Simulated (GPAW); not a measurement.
## K2S: what the settings do to the optical spectrum

How far do the settings move the optical read-outs of K2S?

Main program and level: GPAW 26.7.0; DFT, PBE, plane-wave PAW (GPAW data sets), scalar-relativistic, RPA, optical limit.

Most raw output is cut from this account.

## 1. Set-up

Symmetry: Fm-3m, No. 225, cubic system. The conventional cell has a = 7.391 Å, b = 7.391 Å, c = 7.391 Å, α = 90.00°, β = 90.00°, γ = 90.00°. Nearest to K lie 4 S at 3.20 Å. S has 8 K at 3.20 Å nearest. Farther neighbours and most contacts between anions are not listed.

Structure file:

```cif
data_structure
_symmetry_space_group_name_H-M 'P 1'
_symmetry_Int_Tables_number 1
_cell_length_a 5.2262
_cell_length_b 5.2262
_cell_length_c 5.2262
_cell_angle_alpha 60.000
_cell_angle_beta 60.000
_cell_angle_gamma 60.000
_cell_volume 100.94
loop_
_atom_site_label
_atom_site_type_symbol
_atom_site_fract_x
_atom_site_fract_y
_atom_site_fract_z
_atom_site_occupancy
K1 K 0.75000 0.75000 0.75000 1
K2 K 0.25000 0.25000 0.25000 1
S3 S 0.00000 0.00000 0.00000 1
```

## 2. Ground state

First the ground state: is it a metal or has it a gap?

This step: DFT, PBE, plane-wave PAW (GPAW data sets), scalar-relativistic, ground state (GPAW 26.7.0).

gs.py

```python
from ase import Atoms
from ase.dft.bandgap import bandgap
from gpaw import GPAW, PW, FermiDirac

atoms = Atoms(['K', 'K', 'S'],
              cell=[[0.000000000000, 3.695500000000, 3.695500000000],
                    [3.695500000000, 0.000000000000, 3.695500000000],
                    [3.695500000000, 3.695500000000, 0.000000000000]],
              scaled_positions=[[0.750000000000, 0.750000000000, 0.750000000000],
                                [0.250000000000, 0.250000000000, 0.250000000000],
                                [0.000000000000, 0.000000000000, 0.000000000000]],
              pbc=[True, True, True])
atoms.calc = GPAW(mode=PW(500), xc='PBE', kpts={'size': (5, 5, 5), 'gamma': True},
                  occupations=FermiDirac(0.05), maxiter=150, txt='gs.txt')
print('energy (eV)', atoms.get_potential_energy())
print('Fermi level (eV)', atoms.calc.get_fermi_level())
print('valence electrons', atoms.calc.get_number_of_electrons())
print('gap (eV)', bandgap(atoms.calc, output=None)[0])
print('direct gap (eV)', bandgap(atoms.calc, direct=True, output=None)[0])
atoms.calc.write('gs.gpw')
```

Command:

```sh
OMP_NUM_THREADS=1 python gs.py
```

Run time: 8.6 s. Hardware: 1 thread of Arm Neoverse V1, shared host; peak memory 0.15 GiB.

Numbers from this step:

| Property | Result |
| --- | --- |
| energy | -9.756 eV |
| Fermi energy | 2.719 eV |
| gap on the k-mesh | 2.407 eV |
| direct gap on the mesh | 2.595 eV |
| electrons | 24 |

There is a gap, 2.41 eV on this mesh (points off the mesh can give less), so no carriers' term is needed.

## 3. Bands for the response

At the fixed density, many empty bands are solved on the mesh of the response, since the spectrum sums over them.

This step: DFT, PBE, plane-wave PAW (GPAW data sets), scalar-relativistic, bands at fixed density (GPAW 26.7.0).

nscf.py

```python
from ase.dft.bandgap import bandgap
from gpaw import GPAW, FermiDirac

calc = GPAW('gs.gpw').fixed_density(kpts={'size': (7, 7, 7), 'gamma': True}, nbands=90, convergence={'bands': 84},
                                    occupations=FermiDirac(0.001), txt='nscf.txt')
print('gap (eV)', bandgap(calc, output=None)[0])
print('direct gap (eV)', bandgap(calc, direct=True, output=None)[0])
print('top band over the Fermi level (eV)', min(calc.get_eigenvalues(kpt=k)[83] for k in range(len(calc.get_ibz_k_points()))) - calc.get_fermi_level())
calc.write('full.gpw', mode='all')
```

Command:

```sh
OMP_NUM_THREADS=1 python nscf.py
```

Run time: 2.7 min. Hardware: 1 thread; peak memory 0.24 GiB.

Read-outs, printed or worked out from the files:

| Quantity | Value |
| --- | --- |
| gap on the k-mesh | 2.403 eV |

## 4. Dielectric function, RPA

Local fields let the induced charge screen the field inside the cell, which as a rule lowers ε, most along directions where the density is uneven.

This step: DFT, PBE, plane-wave PAW (GPAW data sets), scalar-relativistic, RPA, optical limit (GPAW 26.7.0).

df.py

```python
from gpaw.response.df import DielectricFunction

df = DielectricFunction('full.gpw', frequencies={'type': 'nonlinear', 'domega0': 0.03, 'omega2': 8},
                        ecut=50,
                        eta=0.15,
                        nbands=84,
                        txt='df.txt')
for direction in ['x']:
    df.get_dielectric_function(xc='RPA', direction=direction, filename=f'df_{direction}.csv')
```

Command:

```sh
OMP_NUM_THREADS=1 python df.py
```

Run time: 19 s. Hardware: 1 thread; peak memory 0.32 GiB.

This step gave:

```
electronic dielectric constant ε∞, mean over x, y and z (by symmetry where fewer were run) : 2.832
main peak of Im epsilon, first axis                                                        : 5.602 eV
centre of weight of the strongest loss peak in the window                                  : 10.14 eV
```

Values under the direct gap are tails of Lorentzian lines. Table of Im ε, E ∥ x by photon energy; read off at these points:

| photon energy (eV) | Im ε, E ∥ x |
| --- | --- |
| 0.00 | 0 |
| 0.50 | 0.00918 |
| 1.00 | 0.0203 |
| 1.50 | 0.0368 |
| 2.00 | 0.0708 |
| 2.50 | 0.249 |
| 3.00 | 0.989 |
| 3.50 | 1.16 |
| 4.00 | 1.68 |
| 4.29 | 2.41 |
| 4.50 | 2.02 |
| 5.00 | 0.722 |
| 5.50 | 2.62 |
| 5.61 | 2.80 |
| 6.00 | 2.38 |
| 6.50 | 2.29 |
| 7.00 | 1.34 |
| 7.50 | 1.43 |
| 8.00 | 1.56 |
| 8.50 | 2.22 |
| 8.64 | 2.60 |
| 9.00 | 2.55 |
| 9.50 | 1.37 |
| 10.00 | 0.719 |
| 10.50 | 0.381 |
| 11.00 | 0.298 |
| 11.50 | 0.561 |
| 12.00 | 0.758 |
| 12.50 | 0.634 |
| 13.00 | 0.557 |
| 13.50 | 0.565 |

The most distinct maxima of the Im ε, E ∥ x lie at 4.29, 5.61, 8.64 and 11.94 eV, the highest at 5.61 eV. 

## 5. Scissors of 0.4 eV

The gap is opened by hand; the transitions move up and the static response falls.

df.py, as its differences from that of step 4:

```diff
@@ -6,2 +6,3 @@
                         nbands=84,
+                        eshift=0.4,
                         txt='df.txt')
```

Command:

```sh
OMP_NUM_THREADS=1 python df.py
```

Wall time 19 s (1 thread); peak memory 0.32 GiB.

This step gave:

| Item | Value |
| --- | --- |
| electronic dielectric constant ε∞, mean over x, y and z (by symmetry where fewer were run) | 2.732 |
| main peak of Im epsilon, first axis | 6.002 eV |
| centre of weight of the strongest loss peak in the window | 10.56 eV |

The Im ε has structure finer than the step of the table below, so its rows give means over 0.5 eV, whole bins alone (the curve runs from 0 to 14.0 eV). Peaks (eV: height): base run 4.29: 2.41, 5.61: 2.80, 8.64: 2.60, 11.94: 0.796; scissors of 0.4 eV 4.70: 2.43, 6.02: 2.81, 9.02: 2.61, 12.34: 0.801.

The runs together. Table of Im ε by photon energy; means over each step:

| photon energy (eV) | base run | scissors of 0.4 eV |
| --- | --- | --- |
| 0.5 | 0.00925 | 0.00707 |
| 1.0 | 0.0205 | 0.0153 |
| 1.5 | 0.0374 | 0.0264 |
| 2.0 | 0.0742 | 0.0449 |
| 2.5 | 0.249 | 0.0915 |
| 3.0 | 0.813 | 0.320 |
| 3.5 | 1.18 | 0.885 |
| 4.0 | 1.89 | 1.39 |
| 4.5 | 1.86 | 2.01 |
| 5.0 | 0.860 | 1.56 |
| 5.5 | 2.40 | 1.04 |
| 6.0 | 2.42 | 2.57 |
| 6.5 | 2.25 | 2.41 |
| 7.0 | 1.45 | 2.13 |
| 7.5 | 1.41 | 1.38 |
| 8.0 | 1.55 | 1.44 |
| 8.5 | 2.17 | 1.61 |
| 9.0 | 2.39 | 2.33 |
| 9.5 | 1.44 | 2.28 |
| 10.0 | 0.768 | 1.29 |
| 10.5 | 0.411 | 0.690 |
| 11.0 | 0.323 | 0.357 |
| 11.5 | 0.574 | 0.364 |
| 12.0 | 0.724 | 0.634 |
| 12.5 | 0.635 | 0.707 |
| 13.0 | 0.566 | 0.624 |
| 13.5 | 0.574 | 0.572 |

ε∞ goes from 2.83 to 2.73, the main peak goes from 5.60 to 6.00 eV and the centre of weight of the strongest loss peak goes from 10.1 to 10.6 eV, at about the same cost with the bands' step included (this step alone took 19 s, against 19 s).

## 6. Scissors of 0.8 eV

df.py, as its differences from that of step 5:

```diff
@@ -6,3 +6,3 @@
                         nbands=84,
-                        eshift=0.4,
+                        eshift=0.8,
                         txt='df.txt')
```

Command:

```sh
OMP_NUM_THREADS=1 python df.py
```

Elapsed: 19 s, on 1 thread; peak memory 0.32 GiB.

Numbers from this step:

- electronic dielectric constant ε∞, mean over x, y and z (by symmetry where fewer were run): 2.646
- main peak of Im epsilon, first axis: 6.406 eV
- centre of weight of the strongest loss peak in the window: 10.98 eV

The runs together. Table of Im ε by photon energy; read off at these points:

| photon energy (eV) | base run | scissors of 0.8 eV |
| --- | --- | --- |
| 0.000 | 0 | 0 |
| 0.250 | 0.00448 | 0.00273 |
| 0.500 | 0.00918 | 0.00554 |
| 0.750 | 0.0143 | 0.00852 |
| 1.000 | 0.0203 | 0.0118 |
| 1.250 | 0.0275 | 0.0154 |
| 1.500 | 0.0368 | 0.0196 |
| 1.750 | 0.0499 | 0.0247 |
| 2.000 | 0.0708 | 0.0311 |
| 2.250 | 0.113 | 0.0394 |
| 2.500 | 0.249 | 0.0512 |
| 2.750 | 0.397 | 0.0697 |
| 3.000 | 0.989 | 0.105 |
| 3.058 | 1.05 | 0.119 |
| 3.250 | 0.812 | 0.210 |
| 3.500 | 1.16 | 0.369 |
| 3.750 | 1.82 | 0.873 |
| 4.000 | 1.68 | 0.888 |
| 4.250 | 2.38 | 1.05 |
| 4.290 | 2.41 | 1.15 |
| 4.500 | 2.02 | 1.69 |
| 4.750 | 0.910 | 1.68 |
| 5.000 | 0.722 | 2.28 |
| 5.250 | 1.41 | 2.16 |
| 5.500 | 2.62 | 1.09 |
| 5.615 | 2.80 | 0.793 |
| 5.750 | 2.58 | 0.714 |
| 6.000 | 2.38 | 1.17 |
| 6.250 | 2.42 | 2.47 |
| 6.387 | 2.39 | 2.81 |
| 6.500 | 2.29 | 2.68 |
| 6.750 | 1.90 | 2.39 |
| 7.000 | 1.34 | 2.43 |
| 7.250 | 1.34 | 2.38 |
| 7.500 | 1.43 | 2.07 |
| 7.750 | 1.45 | 1.44 |
| 8.000 | 1.56 | 1.35 |
| 8.250 | 1.67 | 1.41 |
| 8.500 | 2.22 | 1.48 |
| 8.641 | 2.60 | 1.46 |
| 8.750 | 2.47 | 1.53 |
| 9.000 | 2.55 | 1.66 |
| 9.250 | 1.93 | 2.03 |
| 9.416 | 1.50 | 2.62 |
| 9.500 | 1.37 | 2.56 |
| 9.750 | 1.08 | 2.60 |
| 10.000 | 0.719 | 2.11 |
| 10.250 | 0.608 | 1.47 |
| 10.500 | 0.381 | 1.19 |
| 10.750 | 0.288 | 0.782 |
| 11.000 | 0.298 | 0.647 |
| 11.250 | 0.443 | 0.419 |
| 11.500 | 0.561 | 0.315 |
| 11.750 | 0.727 | 0.281 |
| 11.944 | 0.796 | 0.393 |
| 12.000 | 0.758 | 0.423 |
| 12.250 | 0.641 | 0.543 |
| 12.500 | 0.634 | 0.706 |
| 12.750 | 0.590 | 0.801 |
| 13.000 | 0.557 | 0.649 |
| 13.250 | 0.587 | 0.643 |
| 13.500 | 0.565 | 0.627 |
| 13.750 | 0.590 | 0.555 |

ε∞ goes from 2.83 to 2.65, the main peak goes from 5.60 to 6.41 eV and the centre of weight of the strongest loss peak goes from 10.1 to 11.0 eV, at about the same cost with the bands' step included (this step alone took 19 s, against 19 s).

## 7. Scissors of 1.2 eV

A scissors shift moves all empty bands up rigidly, as a cheap stand-in for the quasiparticle correction.

df.py, as its differences from that of step 6:

```diff
@@ -6,3 +6,3 @@
                         nbands=84,
-                        eshift=0.8,
+                        eshift=1.2,
                         txt='df.txt')
```

Command:

```sh
OMP_NUM_THREADS=1 python df.py
```

Wall time 19 s (1 thread); peak memory 0.32 GiB.

Numbers from this step:

```
electronic dielectric constant ε∞, mean over x, y and z (by symmetry where fewer were run) : 2.570
main peak of Im epsilon, first axis                                                        : 6.804 eV
```

The Im ε has structure finer than the step of the table below, so its rows give means over 0.5 eV, whole bins alone (the curve runs from 0 to 14.0 eV). Peaks (eV: height): base run 4.29: 2.41, 5.61: 2.80, 8.64: 2.60, 11.94: 0.796; scissors of 1.2 eV 5.51: 2.44, 6.82: 2.81, 9.82: 2.62, 13.08: 0.804.

The runs together. Table of Im ε by photon energy; means over each step:

| photon energy (eV) | base run | scissors of 1.2 eV |
| --- | --- | --- |
| 0.5 | 0.00925 | 0.00449 |
| 1.0 | 0.0205 | 0.00944 |
| 1.5 | 0.0374 | 0.0154 |
| 2.0 | 0.0742 | 0.0235 |
| 2.5 | 0.249 | 0.0361 |
| 3.0 | 0.813 | 0.0604 |
| 3.5 | 1.18 | 0.153 |
| 4.0 | 1.89 | 0.578 |
| 4.5 | 1.86 | 0.969 |
| 5.0 | 0.860 | 1.68 |
| 5.5 | 2.40 | 2.19 |
| 6.0 | 2.42 | 1.01 |
| 6.5 | 2.25 | 1.73 |
| 7.0 | 1.45 | 2.56 |
| 7.5 | 1.41 | 2.41 |
| 8.0 | 1.55 | 1.80 |
| 8.5 | 2.17 | 1.38 |
| 9.0 | 2.39 | 1.50 |
| 9.5 | 1.44 | 1.83 |
| 10.0 | 0.768 | 2.55 |
| 10.5 | 0.411 | 1.88 |
| 11.0 | 0.323 | 1.03 |
| 11.5 | 0.574 | 0.555 |
| 12.0 | 0.724 | 0.306 |
| 12.5 | 0.635 | 0.470 |
| 13.0 | 0.566 | 0.735 |
| 13.5 | 0.574 | 0.660 |

ε∞ goes from 2.83 to 2.57 and the main peak goes from 5.60 to 6.80 eV, at about the same cost with the bands' step included (this step alone took 19 s, against 19 s).

## 8. Scissors of 1.6 eV

df.py, as its differences from that of step 7:

```diff
@@ -6,3 +6,3 @@
                         nbands=84,
-                        eshift=1.2,
+                        eshift=1.6,
                         txt='df.txt')
```

Command:

```sh
OMP_NUM_THREADS=1 python df.py
```

Elapsed: 19 s, on 1 thread; peak memory 0.32 GiB.

Read-outs, printed or worked out from the files:

| Property | Result |
| --- | --- |
| electronic dielectric constant ε∞, mean over x, y and z (by symmetry where fewer were run) | 2.502 |
| main peak of Im epsilon, first axis | 7.204 eV |

The runs together. Im ε against photon energy; read off at these points:

| photon energy (eV) | base run | scissors of 1.6 eV |
| --- | --- | --- |
| 0.000 | 0 | 0 |
| 0.250 | 0.00448 | 0.00183 |
| 0.500 | 0.00918 | 0.00369 |
| 0.750 | 0.0143 | 0.00562 |
| 1.000 | 0.0203 | 0.00767 |
| 1.250 | 0.0275 | 0.00989 |
| 1.500 | 0.0368 | 0.0123 |
| 1.750 | 0.0499 | 0.0151 |
| 2.000 | 0.0708 | 0.0183 |
| 2.250 | 0.113 | 0.0221 |
| 2.500 | 0.249 | 0.0267 |
| 2.750 | 0.397 | 0.0326 |
| 3.000 | 0.989 | 0.0403 |
| 3.058 | 1.05 | 0.0424 |
| 3.250 | 0.812 | 0.0510 |
| 3.500 | 1.16 | 0.0677 |
| 3.750 | 1.82 | 0.0980 |
| 4.000 | 1.68 | 0.179 |
| 4.250 | 2.38 | 0.357 |
| 4.290 | 2.41 | 0.368 |
| 4.500 | 2.02 | 0.720 |
| 4.750 | 0.910 | 0.984 |
| 5.000 | 0.722 | 0.931 |
| 5.250 | 1.41 | 1.52 |
| 5.500 | 2.62 | 1.75 |
| 5.615 | 2.80 | 1.72 |
| 5.750 | 2.58 | 2.13 |
| 6.000 | 2.38 | 2.30 |
| 6.250 | 2.42 | 1.35 |
| 6.500 | 2.29 | 0.728 |
| 6.750 | 1.90 | 0.987 |
| 7.000 | 1.34 | 2.27 |
| 7.210 | 1.34 | 2.82 |
| 7.250 | 1.34 | 2.77 |
| 7.500 | 1.43 | 2.42 |
| 7.750 | 1.45 | 2.43 |
| 8.000 | 1.56 | 2.43 |
| 8.250 | 1.67 | 2.16 |
| 8.500 | 2.22 | 1.55 |
| 8.641 | 2.60 | 1.34 |
| 8.750 | 2.47 | 1.35 |
| 9.000 | 2.55 | 1.40 |
| 9.250 | 1.93 | 1.49 |
| 9.500 | 1.37 | 1.50 |
| 9.750 | 1.08 | 1.64 |
| 10.000 | 0.719 | 1.88 |
| 10.250 | 0.608 | 2.62 |
| 10.500 | 0.381 | 2.58 |
| 10.750 | 0.288 | 2.30 |
| 11.000 | 0.298 | 1.60 |
| 11.250 | 0.443 | 1.29 |
| 11.500 | 0.561 | 0.859 |
| 11.750 | 0.727 | 0.676 |
| 11.944 | 0.796 | 0.536 |
| 12.000 | 0.758 | 0.475 |
| 12.250 | 0.641 | 0.338 |
| 12.500 | 0.634 | 0.270 |
| 12.750 | 0.590 | 0.401 |
| 13.000 | 0.557 | 0.522 |
| 13.250 | 0.587 | 0.679 |
| 13.500 | 0.565 | 0.810 |
| 13.750 | 0.590 | 0.671 |

ε∞ goes from 2.83 to 2.50 and the main peak goes from 5.60 to 7.20 eV, at about the same cost with the bands' step included (this step alone took 19 s, against 19 s).

## 9. Scissors of 2 eV

df.py, as its differences from that of step 8:

```diff
@@ -6,3 +6,3 @@
                         nbands=84,
-                        eshift=1.6,
+                        eshift=2.0,
                         txt='df.txt')
```

Command:

```sh
OMP_NUM_THREADS=1 python df.py
```

The job ended after 19 s (1 thread; peak memory 0.32 GiB).

Numbers from this step:

- electronic dielectric constant ε∞, mean over x, y and z (by symmetry where fewer were run): 2.441
- main peak of Im epsilon, first axis: 7.604 eV

The Im ε has structure finer than the step of the table below, so its rows give means over 0.5 eV, whole bins alone (the curve runs from 0 to 14.0 eV). Peaks (eV: height): base run 4.29: 2.41, 5.61: 2.80, 8.64: 2.60, 11.94: 0.796; scissors of 2 eV 6.28: 2.44, 7.61: 2.82, 10.95: 2.64.

The runs together. Im ε against photon energy; means over each step:

| photon energy (eV) | base run | scissors of 2 eV |
| --- | --- | --- |
| 0.5 | 0.00925 | 0.00309 |
| 1.0 | 0.0205 | 0.00640 |
| 1.5 | 0.0374 | 0.0102 |
| 2.0 | 0.0742 | 0.0148 |
| 2.5 | 0.249 | 0.0210 |
| 3.0 | 0.813 | 0.0302 |
| 3.5 | 1.18 | 0.0457 |
| 4.0 | 1.89 | 0.0816 |
| 4.5 | 1.86 | 0.257 |
| 5.0 | 0.860 | 0.824 |
| 5.5 | 2.40 | 1.20 |
| 6.0 | 2.42 | 1.92 |
| 6.5 | 2.25 | 1.90 |
| 7.0 | 1.45 | 0.880 |
| 7.5 | 1.41 | 2.42 |
| 8.0 | 1.55 | 2.45 |
| 8.5 | 2.17 | 2.31 |
| 9.0 | 2.39 | 1.50 |
| 9.5 | 1.44 | 1.44 |
| 10.0 | 0.768 | 1.58 |
| 10.5 | 0.411 | 2.20 |
| 11.0 | 0.323 | 2.47 |
| 11.5 | 0.574 | 1.50 |
| 12.0 | 0.724 | 0.805 |
| 12.5 | 0.635 | 0.428 |
| 13.0 | 0.566 | 0.334 |
| 13.5 | 0.574 | 0.586 |

ε∞ goes from 2.83 to 2.44 and the main peak goes from 5.60 to 7.60 eV, at about the same cost with the bands' step included (this step alone took 19 s, against 19 s).

## 10. Cost and result

Times include the step that made the bands; memory is that of the last step alone.

Times are for 1 thread of Arm Neoverse V1, shared host. The series side by side:

| no. | run | electronic dielectric constant ε∞, mean over x, y and z (by symmetry where fewer were run) | main peak of Im epsilon, first axis (eV) | time | memory (GiB) |
| --- | --- | --- | --- | --- | --- |
| 1 | dielectric function, RPA | 2.832 | 5.602 | 3.1 min | 0.32 |
| 2 | scissors of 0.4 eV | 2.732 | 6.002 | 3.1 min | 0.32 |
| 3 | scissors of 0.8 eV | 2.646 | 6.406 | 3.1 min | 0.32 |
| 4 | scissors of 1.2 eV | 2.570 | 6.804 | 3.1 min | 0.32 |
| 5 | scissors of 1.6 eV | 2.502 | 7.204 | 3.1 min | 0.32 |
| 6 | scissors of 2 eV | 2.441 | 7.604 | 3.1 min | 0.32 |

## 11. What came out

| Item | Value |
| --- | --- |
| electronic dielectric constant ε∞, mean over x, y and z (by symmetry where fewer were run) (RPA) | 2.83 |
| main peak of Im epsilon, first axis | 5.60 eV |
| centre of weight of the strongest loss peak in the window, first axis | 10.1 eV |

What this shows: ε∞ moves most in “scissors of 2 eV” (-14 %), “scissors of 1.6 eV” (-12 %) and “scissors of 1.2 eV” (-9 %). On the mesh the gap is 2.40 eV and the least direct gap 2.60 eV, so on this mesh the band edges lie at different points. Across the runs of step 10 the electronic dielectric constant ε∞, mean over x, y and z (by symmetry where fewer were run) runs from 2.44 (scissors of 2 eV) to 2.83 (dielectric function, RPA). Excitons and phonon-assisted transitions are missing; PBE gaps are as a rule too small, which pulls the onset down and ε∞ up. The sum runs over mesh points, so small or evenly spaced maxima can still be ripples of the mesh.

[Machine, clock and banner lines and Python warnings are left out of the logs.]

[Logs are printed without paths, hosts, clocks, repeated set-up lines and the standing remarks that a program may print on its own settings, such as how far it seeks lower states.]

[Hosts, paths, dates, database ids (printed as entryN), source tags and the programs' standing remarks are cut or masked in the printed files.]
